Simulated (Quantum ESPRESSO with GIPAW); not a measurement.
# BaTiO3: NMR parameters from first principles

Aim: the magnetic shielding of every site in BaTiO3.

**The experiment.** The 137Ba shift is 391 ppm against aqueous Ba2+, in “NMR spectroscopy of electroceramics – Applications to lead-free perovskite oxides” (Groszewicz, Open Ceramics 5, 100083, 2021), quoting earlier work.

Calculated with Quantum ESPRESSO with GIPAW 8.0dev (patched build); DFT, PBE, plane-wave PAW (pslibrary 1.0.0 recipes), scalar-relativistic, GIPAW; a patched development version of the program.

### 1. The structure

Symmetry: Pm-3m, No. 221, cubic system. The conventional cell has a = 4.006 Å, b = 4.006 Å, c = 4.006 Å, α = 90.00°, β = 90.00°, γ = 90.00°. Nearest to Ba lie 12 O at 2.83 Å. Ti has 6 O at 2.00 Å nearest. Nearest to O lie 2 Ti at 2.00 Å and 4 Ba at 2.83 Å. Farther neighbours and most contacts between anions are not listed.

The cell is an entry of the Crystallography Open Database.

### 2. The SCF step

GIPAW is a response on top of the ground state, so the wavefunctions come first. Their errors pass straight into the induced current, hence the tight threshold. No empty states are asked for: the response is solved without them. The mesh has a spacing of 0.23 Å⁻¹ at most. The PAW files were made with ld1.x from the pslibrary 1.0.0 recipes, with GIPAW reconstruction switched on.

The input, scf.in:

```
&control
  calculation = 'scf'
  prefix = 'x'
  outdir = './tmp/'
  pseudo_dir = './'
/
&system
  ibrav = 0
  nat = 5
  ntyp = 3
  ecutwfc = 60
  ecutrho = 580
  nbnd = 20
/
&electrons
  conv_thr = 1.0d-10
  mixing_beta = 0.7
  electron_maxstep = 100
/
ATOMIC_SPECIES
  Ba 137.327 Ba.pbe-spn-kjpaw_psl.1.0.0-gipaw.UPF
  Ti 47.867 Ti.pbe-spn-kjpaw_psl.1.0.0-gipaw.UPF
  O 15.999 O.pbe-n-kjpaw_psl.1.0.0-gipaw.UPF
CELL_PARAMETERS angstrom
  4.00600000 0.00000000 0.00000000
  0.00000000 4.00600000 0.00000000
  0.00000000 0.00000000 4.00600000
ATOMIC_POSITIONS crystal
  Ba 0.50000000 0.50000000 0.50000000
  Ti 0.00000000 0.00000000 0.00000000
  O 0.00000000 0.00000000 0.50000000
  O 0.00000000 0.50000000 0.00000000
  O 0.50000000 0.00000000 0.00000000
K_POINTS automatic
  7 7 7 0 0 0
```

Started as:

```console
$ mpirun -np 4 pw.x -nk 4 -in scf.in > scf.out
```

The program printed:

```text
[...]
as large as its charge; the limit is 4.5
     Functions over the limit replaced by smooth ones with the moment of the charge, as mend_augmentation asks: 4
     This moves results (see INPUT_PW). Waves and levels in the save fit builds from 8.0dev_s219 on
     using ibrav=0 with symmetry is DISCOURAGED, use correct ibrav instead

     bravais-lattice index     =            0
     lattice parameter (alat)  =       7.5702  a.u.
     unit-cell volume          =     433.8398 (a.u.)^3
     number of atoms/cell      =            5
     number of atomic types    =            3
     number of electrons       =        40.00
     number of Kohn-Sham states=           20
     kinetic-energy cutoff     =      60.0000  Ry
     charge density cutoff     =     580.0000  Ry
     scf convergence threshold =      1.0E-10
     mixing beta               =       0.7000
     number of iterations used =            8  plain     mixing
     Exchange-correlation= SLA-PW-PBX-PBC
                           (   1   4   3   4   0   0   0)
[...]
Ba               10.00   137.32700     Ba( 1.00)
     Ti               12.00    47.86700     Ti( 1.00)
     O                 6.00    15.99900     O ( 1.00)

     48 Sym. Ops., with inversion, found
[...]
number of k points=    20
[...]
Dense  grid:   101943 G-vectors     FFT dimensions: (  60,  60,  60)

     Smooth grid:    27201 G-vectors     FFT dimensions: (  40,  40,  40)

     Check: negative core charge=   -0.000002

     Initial potential from superposition of free atoms

     starting charge      39.9815, renormalised to      40.0000
     Starting wfcs are   27 randomized atomic wfcs

     Self-consistent Calculation

     iteration #  1     ecut=    60.00 Ry     beta= 0.70
     Davidson diagonalization with overlap
     ethr =  1.00E-02,  avg # of iterations =  1.0

     total energy              =    -743.96841082 Ry
     estimated scf accuracy    <       2.43069316 Ry

     iteration #  2     ecut=    60.00 Ry     beta= 0.70
     Davidson diagonalization with overlap
     c_bands: 1 eigenvalues not converged on the other pools
     ethr =  6.08E-03,  avg # of iterations = 13.8

     total energy              =    -741.96877543 Ry
     estimated scf accuracy    <      25.07020551 Ry

     iteration #  3     ecut=    60.00 Ry     beta= 0.70
     Davidson diagonalization with overlap
     ethr =  6.08E-03,  avg # of iterations = 10.2

     total energy              =    -745.25331874 Ry
     estimated scf accuracy    <       0.59191909 Ry

[...]
c_bands:  2 eigenvalues not converged
[...]
total energy              =    -745.56302912 Ry
[...]
iteration # 29     ecut=    60.00 Ry     beta= 0.70
     Davidson diagonalization with overlap
     ethr =  1.52E-12,  avg # of iterations =  1.9

     total energy              =    -745.56302912 Ry
     estimated scf accuracy    <          3.8E-10 Ry

     iteration # 30     ecut=    60.00 Ry     beta= 0.70
     Davidson diagonalization with overlap
     ethr =  9.41E-13,  avg # of iterations =  6.0

     End of self-consistent calculation
     [one-electron energies left out]

!    total energy              =    -745.56302912 Ry
     total all-electron energy =    -18431.119580 Ry
     estimated scf accuracy    <          7.5E-12 Ry

     The total energy is the sum of the following terms:
     one-electron contribution =     -67.99086127 Ry
     hartree contribution      =      60.04350153 Ry
     xc contribution           =     -61.40807205 Ry
     ewald contribution        =    -207.14903517 Ry
     one-center paw contrib.   =    -469.05856215 Ry

     convergence has been achieved in  30 iterations
[...]
JOB DONE.
```

Wall time 38 s (4 MPI ranks of Arm Neoverse V2, shared host); peak memory 0.8 GiB.

It converged in 30 cycles to an estimated accuracy of 7e-12 Ry, on 20 irreducible k-points.

### 3. Shieldings

The job finds the current that a weak uniform field induces (applied as a long wave, q_gipaw) and the field that this current makes at each nucleus. On atoms with p or d valence electrons much of the paramagnetic part arises close to the nucleus, where the PAW partial waves rebuild the true states. pawproj makes the reconstruction use the PAW data sets' own projectors.

The input, nmr.in:

```
&inputgipaw
  job = 'nmr'
  prefix = 'x'
  tmp_dir = './tmp/'
  restart_mode = 'from_scratch'
  verbosity = 'low'
  q_gipaw = 0.01
  spline_ps = .true.
  conv_threshold = 1.0d-11
  use_nmr_macroscopic_shape = .false.
  pawproj(1) = .true.
  pawproj(2) = .true.
  pawproj(3) = .true.
/
```

Started as:

```console
$ mpirun -np 4 gipaw.x -in nmr.in > nmr.out
```

The program printed:

```text
[banner, memory and clock lines left out]
[a note of our patched build left out]

     Parallelizing q-star over 1 images

     IMPORTANT: XC functional enforced from input :
     Exchange-correlation= PBE
                           (   1   4   3   4   0   0   0)
     Any further DFT definition will be discarded
     Please, verify this is what you really want

     In Ba.pbe-spn-kjpaw_psl.1.0.0-gipaw.UPF the largest augmentation function (projectors 4 and 5, L = 2) is 15.9 times
     as large as its charge; the limit is 4.5
     Functions over the limit replaced by smooth ones with the moment of the charge, as in the saved run: 4

     Check: negative core charge=   -0.000002
[...]
projs nearly linearly dependent: l=0  n1,n2= 1, 2  s=  0.99046270
[...]
alpha_pv=    113.0704 eV

     spline_ps is .false., expect some extrapolation errors

     q-space interpolation up to    72.00 Rydberg

     GIPAW job: nmr
     NMR macroscopic correction: no
[...]
Computing the magnetic susceptibility     isolve=0    ethr=  0.1000E-10
     Starting from scratch
     k-point #    1 of    20      pool #  1    cpu time:       1.4
[...]
End of magnetic susceptibility calculation

     f-sum rule (1st term):
           -40.6805          0.0000          0.0000
             0.0000        -40.6805          0.0000
             0.0000          0.0000        -40.6805

     f-sum rule (2nd term):
            -1.0367          0.0000          0.0000
             0.0000         -1.0367          0.0000
             0.0000          0.0000         -1.0367

     f-sum rule (should be   -41.7081):
           -41.7171          0.0000          0.0000
             0.0000        -41.7171          0.0000
             0.0000          0.0000        -41.7171

[... susceptibilities left out ...]
     Contributions to the NMR chemical shifts: -------------------------------

     Macroscopic shape contribution in ppm:                    0.00
             0.0000          0.0000          0.0000
             0.0000          0.0000          0.0000
             0.0000          0.0000          0.0000

     Core contribution in ppm:

     Atom  1  Ba  pos: (  0.500000  0.500000  0.500000)  core sigma:        6129.78
     Atom  2  Ti  pos: (  0.000000  0.000000  0.000000)  core sigma:        1409.38
     Atom  3  O   pos: (  0.000000  0.000000  0.500000)  core sigma:         271.07
     Atom  4  O   pos: (  0.000000  0.500000  0.000000)  core sigma:         271.07
     Atom  5  O   pos: (  0.500000  0.000000  0.000000)  core sigma:         271.07

     Bare contribution in ppm:

     Atom  1  Ba  pos: (  0.500000  0.500000  0.500000)  bare sigma:          98.15
[...]
Atom  2  Ti  pos: (  0.000000  0.000000  0.000000)  bare sigma:        -285.35
[...]
Atom  3  O   pos: (  0.000000  0.000000  0.500000)  bare sigma:        -110.68
[...]
Atom  4  O   pos: (  0.000000  0.500000  0.000000)  bare sigma:        -110.68
[...]
Atom  5  O   pos: (  0.500000  0.000000  0.000000)  bare sigma:        -110.68
[...]
Diamagnetic contribution in ppm:

     Atom  1  Ba  pos: (  0.500000  0.500000  0.500000)  dia sigma:         -38.78
[...]
Atom  2  Ti  pos: (  0.000000  0.000000  0.000000)  dia sigma:          13.35
[...]
Atom  3  O   pos: (  0.000000  0.000000  0.500000)  dia sigma:          17.21
[...]
Atom  4  O   pos: (  0.000000  0.500000  0.000000)  dia sigma:          17.21
[...]
Atom  5  O   pos: (  0.500000  0.000000  0.000000)  dia sigma:          17.21
[...]
Paramagnetic contribution in ppm:

     Atom  1  Ba  pos: (  0.500000  0.500000  0.500000)  para sigma:       -3759.95
[...]
Atom  2  Ti  pos: (  0.000000  0.000000  0.000000)  para sigma:        -733.34
[...]
Atom  3  O   pos: (  0.000000  0.000000  0.500000)  para sigma:        -284.35
[...]
Atom  4  O   pos: (  0.000000  0.500000  0.000000)  para sigma:        -284.35
[...]
Atom  5  O   pos: (  0.500000  0.000000  0.000000)  para sigma:        -284.35
[...]
Paramagnetic US occ-occ contribution in ppm:

     Atom  1  Ba  pos: (  0.500000  0.500000  0.500000)  para_oo sigma:          -5.13
[...]
Atom  2  Ti  pos: (  0.000000  0.000000  0.000000)  para_oo sigma:          -6.37
[...]
Atom  3  O   pos: (  0.000000  0.000000  0.500000)  para_oo sigma:           2.63
[...]
Atom  4  O   pos: (  0.000000  0.500000  0.000000)  para_oo sigma:           2.63
[...]
Atom  5  O   pos: (  0.500000  0.000000  0.000000)  para_oo sigma:           2.63
[...]
Paramagnetic US L_R Q_R contribution in ppm:

     Atom  1  Ba  pos: (  0.500000  0.500000  0.500000)  para_lq sigma:        2410.71
[...]
Atom  2  Ti  pos: (  0.000000  0.000000  0.000000)  para_lq sigma:        -798.43
[...]
Atom  3  O   pos: (  0.000000  0.000000  0.500000)  para_lq sigma:        -251.13
[...]
Atom  4  O   pos: (  0.000000  0.500000  0.000000)  para_lq sigma:        -251.13
[...]
Atom  5  O   pos: (  0.500000  0.000000  0.000000)  para_lq sigma:        -251.13
[...]
Total NMR chemical shifts in ppm: ---------------------------------------
     (adopting the Simpson convention for anisotropy and asymmetry)-----------

     Atom  1  Ba  pos: (  0.500000  0.500000  0.500000)  Total sigma:        4834.77
          4834.7681          0.0000          0.0000
             0.0000       4834.7681          0.0000
            -0.0000         -0.0000       4834.7681

     Ba      1    anisotropy:     -0.00    eta:    0.0000
[...]
Atom  2  Ti  pos: (  0.000000  0.000000  0.000000)  Total sigma:        -400.76
          -400.7615         -0.0000         -0.0000
            -0.0000       -400.7615          0.0000
             0.0000         -0.0000       -400.7615

     Ti      2    anisotropy:     -0.00    eta:    0.0000
[...]
Atom  3  O   pos: (  0.000000  0.000000  0.500000)  Total sigma:        -355.24
          -517.2082          0.0000         -0.0000
             0.0000       -517.2082         -0.0000
             0.0000         -0.0000        -31.3146

     O       3    anisotropy:    485.89    eta:    0.0000
[...]
Atom  4  O   pos: (  0.000000  0.500000  0.000000)  Total sigma:        -355.24
[... its tensor is left out ...]
     Atom  5  O   pos: (  0.500000  0.000000  0.000000)  Total sigma:        -355.24
[... its tensor is left out ...]
```

It took 3.6 min on 4 MPI ranks; peak memory 0.56 GiB.

The f-sum rule is met to 0.0090 of 41.7 (0.02 %). Converged shieldings require that this miss be small, but a small miss does not prove them. This build smooths some augmentation functions of the files as it reads them, which, it says, moves results; by how much was not measured here.

From the symmetric part of each tensor, with principal values σ11 ≤ σ22 ≤ σ33: σ_iso is their mean, the span is σ33 − σ11 and the skew 3(σ_iso − σ22)/span. (gipaw.x prints an anisotropy in another convention.)

| site | atom no. | atoms in cell | σ_iso (ppm) | span (ppm) | skew |
| --- | --- | --- | --- | --- | --- |
| Ba | 1 | 1 | 4835 | 0 | - |
| Ti | 2 | 1 | -401 | 0 | - |
| O | 3 | 3 | -355.2 | 485.9 | 1.00 |

The macroscopic shape term is switched off. For a spherical sample the valence susceptibility of this run would add about 4 ppm to every site, a rough estimate, since the susceptibility converges slowly and lacks part of the PAW terms. Differences within the crystal don't depend on it, but shieldings of different compounds can't be compared to better than a few ppm without it.

Ba and Ti sit on cubic site symmetry, where the tensor must be isotropic. An axis of order three or more runs through O, so two principal values coincide and the skew is ±1. In this run the largest span is that of O (site symmetry 4/mmm), with principal values -517.2, -517.2 and -31.3 ppm.

How the isotropic values are made up (ppm). The core part is that of the free atom's core; bare is the current of the smooth valence states; the last two are what the PAW spheres add to the diamagnetic and the paramagnetic current:

| site | core | bare | reconstruction, dia | reconstruction, para |
| --- | --- | --- | --- | --- |
| Ba | 6129.8 | 98.1 | -38.8 | -1354.4 |
| Ti | 1409.4 | -285.3 | 13.4 | -1538.1 |
| O | 271.1 | -110.7 | 17.2 | -532.8 |

17O also has a quadrupolar coupling here. It is not given: on PAW files the efg job of this gipaw.x leaves out the augmentation charge of neighbouring atoms and can miss by tens of per cent.

### 4. Sites, surroundings and shifts

Covalently bonded atoms count as neighbours within 1.18 times the sum of their radii. Otherwise a cation's neighbours lie within 1.2 times its shortest bond (1.3 for large cations, each anion's radius taken off where they differ), and an anion's are the cations that count it.

| site | atom no. | atoms in cell | surroundings | bonds (Å) | σ_iso (ppm) |
| --- | --- | --- | --- | --- | --- |
| Ba | 1 | 1 | BaO12 | 2.833 | 4835 |
| Ti | 2 | 1 | TiO6 | 2.003 | -401 |
| O | 3 | 3 | bound to Ti2Ba4 | 2.00 to 2.83 | -355.2 |

### 5. Other settings and structures

Each row names what was changed: another mesh tests the sampling of the zone; another functional shows how far the paramagnetic term hangs on the exchange-correlation form; another cutoff tests the basis.

Changes of σ_iso (ppm) against the run above (PBE, cutoffs 60 and 580 Ry, mesh 7×7×7, 17 min). Times are CPU times of pw.x and gipaw.x together, on 4 MPI ranks of Arm Neoverse V2, shared host; on a shared host they are rough. A run is marked as doubtful where the f-sum miss passes 0.015 electrons, or that much for each three atoms in larger cells (with Tl, Pb, Hg, Bi or Sn a third of that, or a mesh spacing over 0.26 Å⁻¹), or where the susceptibility is unphysically large.

| run | CPU time | f-sum miss | Ba | Ti | O |
| --- | --- | --- | --- | --- | --- |
| mesh 9×9×9 | 32 min | 0.0035 | -0.5 | -3.4 | -2.8 |
| LDA | 17 min | 0.0088 | -100.0 | -37.4 | -25.6 |
| cutoffs 40 and 480 Ry (coarse on purpose) | 7.6 min | 0.020 | +1.3 | +21.5 | +3.8 |
| mesh 5×5×5 (marked) | 9.7 min | 0.071 | +1.3 | +26.0 | +23.0 |
| Wu-Cohen | 17 min | 0.0087 | -57.1 | -7.4 | -12.2 |

The largest move is -100.0 ppm, on Ba, from LDA.

### 6. Comparison with the measured values

Without a fitted line the measured shift still tests the calculation: for an exact theory σ + δ is one number for all compounds of a nucleus, up to the shape term, which is left out of σ and differs by some ppm between compounds.

| nucleus, site | σ_iso (ppm) | measured δ (ppm) | σ + δ (ppm) | σ + δ of other compounds, same level |
| --- | --- | --- | --- | --- |
| 137Ba, Ba | 4835 | 391 | 5226 | BaO 5176 |

### 7. Summary of results

* 137Ba shielding without shape term: 4835 ppm
* 17O shielding without shape term: -355.2 ppm
* 47Ti shielding without shape term: -401 ppm

In words: 137Ba has one site (BaO12), with isotropic shielding 4835 ppm (shape term left out). A shift needs a reference, δ = σ_ref − σ, fixed on measured compounds; for 137Ba of this kind at this level too few were at hand, or they scattered too widely about a line, so none is given. For 137Ba, σ + δ is 5226 ppm here and 5176 ppm in BaO: with that reference and slope one the shift would be off by -50 ppm. Going to mesh 9×9×9 changes no isotropic shielding by more than 3.4 ppm, a first measure of the error left in that respect. A higher cutoff was not carried through on these files. The cheaper run with cutoffs 40 and 480 Ry takes about 45 % of the time and is off by 1.3 ppm on Ba, and by 21.5 ppm at most. The largest change with the functional is 100.0 ppm in absolute shielding; part of that drops out once each functional has its own reference line. Spin-orbit coupling is missing, which matters for Ba. The scalar-relativistic files are used with non-relativistic response operators, which weighs most on the heavy atoms' own shieldings. This build of gipaw.x prints that it is not audited and that its numbers are no references by themselves. It also reports spline_ps as false although the input sets it; why was not traced. pw.x warned of eigenvalues not converged in some cycles of 4 ground-state runs, which then met the threshold.

[Banner, clock, file and message-heading lines were taken out of the pw.x and gipaw.x logs.]

[Logs are printed without paths, hosts, clocks, repeated set-up lines and the standing remarks that a program may print on its own settings, such as how far it seeks lower states.]

[Hosts, paths, dates, database ids (printed as entryN), source tags and the programs' standing remarks are cut or masked in the printed files.]

[Where no reference line passes its bar on scatter, no shift is given, so a measured shift of this compound may stand uncompared.]
